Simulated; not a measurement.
# Charge state −1 of H_i (bond centre, by F) in LiF (Fm-3m)

Wanted: the geometry of H_i (bond centre, by F) at charge −1 in LiF (Fm-3m), and the states that it brings. We take a cell of 54 host atoms with 1 H put in.

Main program and level: unnamed code; plane-wave PAW DFT, PBEsol and HSE06; relaxation and single points of a defect supercell at fixed charge in a uniform background.

### 1. The structure

The cell holds 55 atoms: 27 Li, 27 F and 1 H. Its edges and angles: a = 8.499 Å, b = 8.499 Å, c = 8.499 Å, α = 60.0°, β = 60.0°, γ = 60.0°. It derives from LiF (space group Fm-3m). Nearest the centre at fractional (0.417, 0.583, 0.583): H55 at 0.00 Å, F28 at 1.00 Å, Li35 at 1.00 Å, Li29 at 2.24 Å, Li33 at 2.24 Å, Li47 at 2.24 Å, Li51 at 2.24 Å, F16 at 2.24 Å. The cell carries charge −1.

Structure file:

```xyz
55
Lattice="0.0000 6.0099 6.0099 6.0099 0.0000 6.0099 6.0099 6.0099 0.0000" Properties=species:S:1:pos:R:3 pbc="T T T"
Li    0.0000    0.0000    0.0000
F     2.0033    2.0033    2.0033
Li    2.0033    2.0033    0.0000
F     4.0066    4.0066    2.0033
Li    4.0066    4.0066    0.0000
F     6.0099    6.0099    2.0033
Li    2.0033    0.0000    2.0033
F     4.0066    2.0033    4.0066
Li    4.0066    2.0033    2.0033
F     6.0099    4.0066    4.0066
Li    6.0099    4.0066    2.0033
F     8.0132    6.0099    4.0066
Li    4.0066    0.0000    4.0066
F     6.0099    2.0033    6.0099
Li    6.0099    2.0033    4.0066
F     8.0132    4.0066    6.0099
Li    8.0132    4.0066    4.0066
F    10.0165    6.0099    6.0099
Li    0.0000    2.0033    2.0033
F     2.0033    4.0066    4.0066
Li    2.0033    4.0066    2.0033
F     4.0066    6.0099    4.0066
Li    4.0066    6.0099    2.0033
F     6.0099    8.0132    4.0066
Li    2.0033    2.0033    4.0066
F     4.0066    4.0066    6.0099
Li    4.0066    4.0066    4.0066
F     6.0099    6.0099    6.0099
Li    6.0099    6.0099    4.0066
F     8.0132    8.0132    6.0099
Li    4.0066    2.0033    6.0099
F     6.0099    4.0066    8.0132
Li    6.0099    4.0066    6.0099
F     8.0132    6.0099    8.0132
Li    8.0132    6.0099    6.0099
F    10.0165    8.0132    8.0132
Li    0.0000    4.0066    4.0066
F     2.0033    6.0099    6.0099
Li    2.0033    6.0099    4.0066
F     4.0066    8.0132    6.0099
Li    4.0066    8.0132    4.0066
F     6.0099   10.0165    6.0099
Li    2.0033    4.0066    6.0099
F     4.0066    6.0099    8.0132
Li    4.0066    6.0099    6.0099
F     6.0099    8.0132    8.0132
Li    6.0099    8.0132    6.0099
F     8.0132   10.0165    8.0132
Li    4.0066    4.0066    8.0132
F     6.0099    6.0099   10.0165
Li    6.0099    6.0099    8.0132
F     8.0132    8.0132   10.0165
Li    8.0132    8.0132    8.0132
F    10.0165   10.0165   10.0165
H     7.0115    6.0099    6.0099
```

The host's dielectric constants go in as inputs: 2.09 for the electrons alone, 9.46 with the ions, from a response run on this crystal (DFPT, PBEsol) at that run's own cell.

The cell's shortest repeat is 8.5 Å.

### 2. Relaxing the atoms, PBEsol

Random displacements of about 0.05 Å break the site symmetry at the start, so that the relaxation can reach a distorted minimum if there is one. Forces are taken at one point at (¼, ¼, ¼). The cell holds 1 electron more than the neutral one, with a uniform background that keeps it neutral on the whole.

Input file qm1.relax/input.yaml:

```yaml
crystal:
  lattice:
    - [0.0, 2.00329385, 2.00329385]
    - [2.00329385, 0.0, 2.00329385]
    - [2.00329385, 2.00329385, 0.0]
  atoms:
    - { symbol: Li, position: [0.0, 0.0, 0.0] }
    - { symbol: F, position: [0.5, 0.5, 0.5] }
  supercell: [3, 3, 3]
  defects:
    - { interstitial: { symbol: H, position: [0.416667, 0.583333, 0.583333] } }
total_charge: -1
basis:
  ecutwfc: 420
  xc_grid: 2
hamiltonian:
  xc: pbesol
  pseudopotentials: { kind: paw, paw: { folder: soft_1 }, xc_functional: pbe }
kpoints:
  mp_grid: { grid: [1, 1, 1], shift: [0.25, 0.25, 0.25] }
scf:
  occupations: { method: fixed }
  max_iter: 100
output:
  forces: true
  charged_corrections:
    epsilon: 2.09
    static_epsilon: 9.46
    defect_position: [0.416667, 0.583333, 0.583333]
relax:
  f_tol: 0.02
  max_steps: 60
  random_displacement: { amplitude: 0.05, seed: 4065 }
checkpoint:
  write: "../qm1.relax.run"
  compress: false
  write_wavefunctions: true
  write_every: 100000
```

The run is started by

```
$ dft run input.yaml --threads 4 --pin off --max-ram 14131MiB --backend cpu --events-out ev --progress --plain --runs-dir out
```

Numbers of over 12 decimals in the logs are rounded to 6 here.

The program printed:

```text
[... repeated set-up lines and file paths are left out, and long positions are rounded to six places ...]
Engine: dft, aarch64-unknown-linux-gnu
Pseudopotentials: kind: paw
Pseudopotential: Li, paw, valence charge 3, recommended cutoff 420 eV (normal), soft_1/Li.paw
Pseudopotential: F, paw, valence charge 7, recommended cutoff 420 eV (normal), soft_1/F.paw
Pseudopotential: H, paw, valence charge 1, recommended cutoff 420 eV (normal), soft_1/H.paw
Functional definition: PBEsol
  exchange = pbesol_x
  correlation = pbesol_c
Crystal: 55 atoms, lattice volume = 434.138 Å³
Basis set: ecut = 420 eV, 8441 PW (Γ), exchange–correlation on 120×120×120 points (8 copies of the dense FFT grid, shifted against one another)
Bands: 191, of which v1, the nominal top of the filled ones, is band 136 counted from 1 (135 counted from 0)
Symmetry: 1 space group operations
k-points: 1
Non-local potential: Li, projectors of the file, l = 0: 3, l = 1: 2, l = 2: 1
Non-local potential: F, projectors of the file, l = 0: 2, l = 1: 2, l = 2: 1
Non-local potential: H, projectors of the file, l = 0: 2, l = 1: 1
PAW form: soft (Blöchl's): semilocal exchange-correlation on the pseudo side does not see the compensation charge
PAW frozen core: F, regenerated for the run's functional, and the local potential with it (the file was generated under x = pbe(κ = 0.804, μ = 0.219515), c = pbe(β = 0.066725))
PAW one-centre angular grid: Li, 110 points (default); XC on 64 Gauss nodes
PAW one-centre angular grid: F, 110 points (default); XC on 64 Gauss nodes
PAW one-centre angular grid: H, 110 points (default); XC on 64 Gauss nodes
Initial density: superposition of atomic densities (chi_scale 0.1, normalization cell, long waves kept (reshape's long-wave potential 0.09 eV rms))
Initial wavefunctions: pseudopotential atomic-orbital guess
Functional: x = pbesol(κ = 0.804, μ = 0.123457), c = pbesol(β = 0.046)
SCF iter   1: F=—  HF=-27174.825461 eV  |F-HF|=—  |Δ(HF+E_count)|=         —  Δρ=7.49e-2  dr2=1.77e1  ethr=3.10e-3  ⟨swp⟩=4.0  Hψ=581  notcnv=0  defer=47
preconditioner: auto → Resta (q_TF=auto, 2.524 Å⁻¹)  ε∞=3.3  [insulator: Δε(μ)=1.707 eV  Ē_g=15.054 eV  n_scr=112 (ndim 8)  ℏωp=22.8 eV  f_vac=0.000  ε∞_Penn≈3.3]
SCF iter   2: F=—  HF=-27173.667266 eV  |F-HF|=—  |Δ(HF+E_count)|=    1.16e0  Δρ=3.57e-2  dr2=3.06e0  ethr=3.10e-3  ⟨swp⟩=2.0  Hψ=289  notcnv=0  defer=47
SCF iter   3: F=—  HF=-27174.173540 eV  |F-HF|=—  |Δ(HF+E_count)|=   5.06e-1  Δρ=2.05e-2  dr2=1.45e0  ethr=1.12e-3  ⟨swp⟩=2.0  Hψ=310  notcnv=0  defer=53
SCF iter   4: F=—  HF=-27174.383583 eV  |F-HF|=—  |Δ(HF+E_count)|=   2.10e-1  Δρ=1.67e-2  dr2=1.37e0  ethr=5.34e-4  ⟨swp⟩=3.0  Hψ=311  notcnv=0  defer=53
SCF iter   5: F=—  HF=-27174.206892 eV  |F-HF|=—  |Δ(HF+E_count)|=   1.77e-1  Δρ=1.89e-3  dr2=1.21e-2  ethr=5.05e-4  ⟨swp⟩=3.0  Hψ=256  notcnv=0  defer=53
SCF iter   6: F=—  HF=-27174.215409 eV  |F-HF|=—  |Δ(HF+E_count)|=   8.52e-3  Δρ=1.04e-3  dr2=4.62e-3  ethr=4.43e-6  ⟨swp⟩=2.0  Hψ=228  notcnv=0  defer=53
SCF iter   7: F=—  HF=-27174.217278 eV  |F-HF|=—  |Δ(HF+E_count)|=   1.87e-3  Δρ=3.97e-4  dr2=5.05e-4  ethr=1.70e-6  ⟨swp⟩=3.0  Hψ=317  notcnv=0  defer=53
SCF iter   8: F=—  HF=-27174.217181 eV  |F-HF|=—  |Δ(HF+E_count)|=   9.69e-5  Δρ=1.12e-4  dr2=5.66e-5  ethr=1.86e-7  ⟨swp⟩=2.0  Hψ=231  notcnv=0  defer=53
SCF iter   9: F=—  HF=-27174.217188 eV  |F-HF|=—  |Δ(HF+E_count)|=   6.38e-6  Δρ=6.01e-5  dr2=2.64e-5  ethr=3.68e-9  ⟨swp⟩=4.0  Hψ=549  notcnv=0
SCF iter  10: F=-27174.217181 eV  HF=-27174.217185 eV  |F-HF|=4.31e-6  |Δ(HF+E_count)|=   2.60e-6  Δρ=2.71e-5  dr2=5.05e-6  ethr=3.68e-9  ⟨swp⟩=2.0  Hψ=539  notcnv=0
SCF 1 converged in 10 iterations: F = -27174.217181 eV  dr2 = 5.05e-6
  greatest PAW one-centre occupation: 1.000 electrons in one spin orbital (limit 2), on the Li atom at site 34 (counted from 0), in its partial waves of l = 0
relax step   1: F+E_penalty+E_count = -27174.21718094 eV  Δ(F+E_penalty+E_count) = +0.000e0 eV  max|allowed force component| = 1.218e1 eV/Å  Δτ_max = 0.0000 Å  (10 SCF iters, dr2 threshold 1.00e-5 eV, accepted)
[... the SCF cycles and remarks between the steps are left out from here to the last step ...]
relax step   2: F+E_penalty+E_count = -27177.25609171 eV  Δ(F+E_penalty+E_count) = -3.039e0 eV  max|allowed force component| = 9.214e0 eV/Å  Δτ_max = 0.1708 Å  (7 SCF iters, dr2 threshold 1.00e-4 eV, accepted)
relax step   3: F+E_penalty+E_count = -27179.61887944 eV  Δ(F+E_penalty+E_count) = -2.363e0 eV  max|allowed force component| = 6.220e0 eV/Å  Δτ_max = 0.1948 Å  (6 SCF iters, dr2 threshold 1.00e-4 eV, accepted)
relax step   4: F+E_penalty+E_count = -27181.01364153 eV  Δ(F+E_penalty+E_count) = -1.395e0 eV  max|allowed force component| = 1.517e0 eV/Å  Δτ_max = 0.1949 Å  (6 SCF iters, dr2 threshold 1.00e-4 eV, accepted)
relax step   5: F+E_penalty+E_count = -27182.00409551 eV  Δ(F+E_penalty+E_count) = -9.905e-1 eV  max|allowed force component| = 5.278e-1 eV/Å  Δτ_max = 0.2000 Å  (6 SCF iters, dr2 threshold 1.00e-4 eV, accepted)
relax step   6: F+E_penalty+E_count = -27182.18080938 eV  Δ(F+E_penalty+E_count) = -1.767e-1 eV  max|allowed force component| = 2.246e-1 eV/Å  Δτ_max = 0.2000 Å  (5 SCF iters, dr2 threshold 1.74e-5 eV, accepted)
relax step   7: F+E_penalty+E_count = -27182.28742983 eV  Δ(F+E_penalty+E_count) = -1.066e-1 eV  max|allowed force component| = 2.677e-1 eV/Å  Δτ_max = 0.2000 Å  (6 SCF iters, dr2 threshold 6.10e-6 eV, accepted)
relax step   8: F+E_penalty+E_count = -27182.41520408 eV  Δ(F+E_penalty+E_count) = -1.278e-1 eV  max|allowed force component| = 4.614e-1 eV/Å  Δτ_max = 0.1993 Å  (6 SCF iters, dr2 threshold 1.30e-5 eV, accepted)
relax step   9: F+E_penalty+E_count = -27182.59810489 eV  Δ(F+E_penalty+E_count) = -1.829e-1 eV  max|allowed force component| = 3.845e-1 eV/Å  Δτ_max = 0.2000 Å  (5 SCF iters, dr2 threshold 1.00e-4 eV, accepted)
relax step  10: F+E_penalty+E_count = -27182.71842762 eV  Δ(F+E_penalty+E_count) = -1.203e-1 eV  max|allowed force component| = 1.164e-1 eV/Å  Δτ_max = 0.2000 Å  (5 SCF iters, dr2 threshold 1.00e-4 eV, accepted)
relax step  11: F+E_penalty+E_count = -27182.75895186 eV  Δ(F+E_penalty+E_count) = -4.052e-2 eV  max|allowed force component| = 2.748e-2 eV/Å  Δτ_max = 0.1849 Å  (7 SCF iters, dr2 threshold 1.24e-6 eV, accepted)
relax step  12: F+E_penalty+E_count = -27182.69675532 eV  Δ(F+E_penalty+E_count) = +6.220e-2 eV  max|allowed force component| = 5.151e-1 eV/Å  Δτ_max = 0.1607 Å  (8 SCF iters, rejected (line search))
SCF iter   1: F=—  HF=-27182.759220 eV  |F-HF|=—  |Δ(HF+E_count)|=         —  Δρ=6.64e-3  dr2=9.60e-2  ethr=4.01e-4  ⟨swp⟩=5.0  Hψ=381  notcnv=0  defer=53
SCF iter   2: F=—  HF=-27182.759924 eV  |F-HF|=—  |Δ(HF+E_count)|=   7.04e-4  Δρ=3.42e-3  dr2=2.64e-2  ethr=3.53e-5  ⟨swp⟩=2.0  Hψ=202  notcnv=0  defer=53
SCF iter   3: F=—  HF=-27182.761463 eV  |F-HF|=—  |Δ(HF+E_count)|=   1.54e-3  Δρ=6.16e-4  dr2=1.00e-3  ethr=9.69e-6  ⟨swp⟩=3.0  Hψ=260  notcnv=0  defer=53
SCF iter   4: F=—  HF=-27182.761220 eV  |F-HF|=—  |Δ(HF+E_count)|=   2.42e-4  Δρ=1.63e-4  dr2=8.68e-5  ethr=3.68e-7  ⟨swp⟩=2.0  Hψ=230  notcnv=0  defer=52
SCF iter   5: F=—  HF=-27182.761579 eV  |F-HF|=—  |Δ(HF+E_count)|=   3.59e-4  Δρ=3.22e-5  dr2=3.69e-6  ethr=3.19e-8  ⟨swp⟩=2.0  Hψ=257  notcnv=0  defer=47
SCF iter   6: F=—  HF=-27182.761580 eV  |F-HF|=—  |Δ(HF+E_count)|=   1.22e-6  Δρ=1.77e-5  dr2=7.79e-7  ethr=1.36e-9  ⟨swp⟩=2.0  Hψ=257  notcnv=0  defer=47
SCF iter   7: F=-27182.761580 eV  HF=-27182.761580 eV  |F-HF|=1.35e-8  |Δ(HF+E_count)|=   1.27e-7  Δρ=4.83e-6  dr2=5.88e-8  ethr=3.68e-11  ⟨swp⟩=2.0  Hψ=578  notcnv=0
SCF 13 converged in 7 iterations: F = -27182.761580 eV  dr2 = 5.88e-8
relax step  13: F+E_penalty+E_count = -27182.76157987 eV  Δ(F+E_penalty+E_count) = -2.628e-3 eV  max|allowed force component| = 8.037e-3 eV/Å  Δτ_max = 0.0467 Å  (7 SCF iters, accepted)
NSCF: frozen V_eff on 1 k-points
the band table was solved once a step of the walk had ended and its energy, with any forces and stress, was formed, with the checks that follow a solve (882 applications of the Hamiltonian). They found nothing against the state; [...]
SCF converged after 7 iterations
Free energy (F): -27182.761580 eV
Harris-Foulkes:  -27182.761580 eV  (|F-HF|=1.35e-8)
Internal energy: -27182.761580 eV  (E = F + TS)
E sigma→0 (E₀):  -27182.761580 eV
Fermi energy:    5.816861 eV
--- Per-component energies (eV) ---
  E_band       = -3124.543198
  E_kinetic    = 5860.983114
  E_local      = -17603.045015  (includes V_loc(G=0)·N_el)
  E_nonlocal   = 1846.006990
  E_hartree    = 6105.061288
  E_xc         = -2337.729120
  E_vxc        = -3020.498765  (∫ρ·V_xc dr)
  E_paw        = -5968.557875  (= ΣΔE_a)
  E_vpaw       = -2418.142304  (= ΣTr[D̂ρ^β])
  E_aug_tail   = 0.025260  (compensation charges beyond the density's cutoff)
  E_ewald      = -15086.652174
  E_core_change = 1.145952  (= ΣΔE_core)
  E_smearing   = -0.000000  (= −TS)
  E_closure    = 0.000000  (closes the sum)
  E_deformation_potential = -15.853672  (in the stress; not in F)
  Σ components = -27182.761580   (vs F -27182.761580, Δ=0.00e0)
--- Forces (eV/Å), atoms counted from 1 ---
  atom   1  Li    -0.00100650    -0.00073114    -0.00034166
  atom   2  F     -0.00044815    -0.00026976    -0.00004125
  [... 9 atoms left out ...]
  atom  12  F     -0.00039788    -0.00014768    -0.00021735
  [... 3 atoms left out ...]
  atom  16  F     -0.00094550    -0.00043793    -0.00010611
  [... 11 atoms left out ...]
  atom  28  F      0.00095897    -0.00247060    -0.00053059
  atom  29  Li     0.00037238    -0.00004115    -0.00109122
  [... 3 atoms left out ...]
  atom  33  Li     0.00120630    -0.00097733    -0.00025686
  atom  34  F     -0.00089488    -0.00326331    -0.00196161
  atom  35  Li    -0.00148202     0.00090720     0.00155366
  [... 11 atoms left out ...]
  atom  47  Li    -0.00000681     0.00308877     0.00060103
  [... 3 atoms left out ...]
  atom  51  Li     0.00081124     0.00128702     0.00195548
  [... 3 atoms left out ...]
  atom  55  H     -0.00180257     0.00803768     0.00560968
  max |Σ_I F_I| component: 3.69e-5 eV/Å
--- Charged-cell corrections in eV (Makov–Payne, q = -1.000 e, ε = 9.460) ---
  F (periodic)     = -27182.761580  (uncorrected; the corrections below are reported, never added to it)
  E_corr1          = +0.290309  (monopole, q²α_M/2εL)
  F Makov-Payne    = -27182.471271  (F + E_corr1; no measured alignment; for a localised charge, not one spread in a band: unchecked)
  no potential alignment in this run, which stands beside a crystal: run the host's input off dft write-host-input, and read the two finished runs by dft place-levels (neither reads a slab, a wire or a sheet, whose cell leaves a vacuum)
--- Band table (eV) ---
  k-point 0: bands = ["-39.4054", "-39.3845", "-39.3841", "-39.3836", [... 183 left out ...] "18.8736", "19.1854", "19.1865", "19.2476"]
--- Relaxed structure (13 steps of the walk, 12 accepted, 0 SCFs on fresh bases) ---
  F+E_penalty+E_count = -27182.76157987 eV   max|allowed force component| = 8.037e-3 eV/Å
  atoms:
    - { symbol: Li, position: [-0.003223, -0.000132, -0.001678] }
    - { symbol: F, position: [0.163662, 0.166706, 0.165176] }
    [... 9 atoms left out ...]
    - { symbol: F, position: [0.162875, 0.500126, 0.833245] }
    [... 3 atoms left out ...]
    - { symbol: F, position: [0.162935, 0.834753, 0.498601] }
    [... 11 atoms left out ...]
    - { symbol: F, position: [0.479799, 0.481807, 0.480512] }
    - { symbol: Li, position: [0.330085, 0.333096, 0.663380] }
    [... 3 atoms left out ...]
    - { symbol: Li, position: [0.330170, 0.664807, 0.331641] }
    - { symbol: F, position: [0.479038, 0.889339, 0.480373] }
    - { symbol: Li, position: [0.338943, 0.664760, 0.663238] }
    [... 11 atoms left out ...]
    - { symbol: Li, position: [0.660327, 0.344236, 0.662180] }
    [... 3 atoms left out ...]
    - { symbol: Li, position: [0.660534, 0.664069, 0.342172] }
    [... 3 atoms left out ...]
    - { symbol: H, position: [0.579468, 0.585126, 0.582982] }
```

Run time: 37 s. Hardware: 4 threads of Arm Neoverse V2, shared host; peak memory 0.79 GiB; 2.2 min of CPU time.

Relaxation path:

```csv
step,energy less that of the first step (eV),largest force component (eV/Å)
1,0.0000,12.1781
2,-3.0389,9.2138
3,-5.4017,6.2198
4,-6.7965,1.5171
5,-7.7869,0.5278
6,-7.9636,0.2246
7,-8.0702,0.2677
8,-8.1980,0.4614
9,-8.3809,0.3845
10,-8.5012,0.1164
11,-8.5418,0.0275
12,-8.4796,0.5151
13,-8.5444,0.0080
```

Relaxation step 12 was tried and not accepted.

The atoms that moved most (Å, from the sites as typed, ahead of the random displacement, the mean shift of all atoms taken out):

```csv
atom,dx,dy,dz,length
H55,0.011,0.980,0.983,1.388
F28,-0.225,-0.235,-0.237,0.402
F34,0.221,-0.241,0.204,0.385
F30,0.219,0.203,-0.240,0.383
F46,-0.220,0.197,0.196,0.355
Li53,-0.034,-0.057,-0.056,0.087
Li47,0.040,-0.062,0.021,0.077
Li51,0.039,0.020,-0.059,0.073
```

The largest force component ends at 0.0080 eV/Å, within the tolerance of 0.02 eV/Å. The energy fell by 8.54 eV, counted from the randomly displaced start.

Neighbours of H55 at the end:

```csv
atom,distance (Å)
Li53,1.667
Li35,1.669
Li51,1.671
Li47,1.672
F34,2.111
F30,2.113
F46,2.119
F28,2.120
```

(Part 1 of 2 ends here.)

[Logs are printed without paths, hosts, clocks, repeated set-up lines and the standing remarks that a program may print on its own settings, such as how far it seeks lower states.]

[Hosts, paths, dates, database ids (printed as entryN), source tags and the programs' standing remarks are cut or masked in the printed files.]

[A defect's name tells the site on which it was built; relaxed atoms can leave that site.]

[For some hosts the program warned that the k-mesh of the response run may be too coarse for force constants and the static dielectric constant; such warnings are not shown here.]
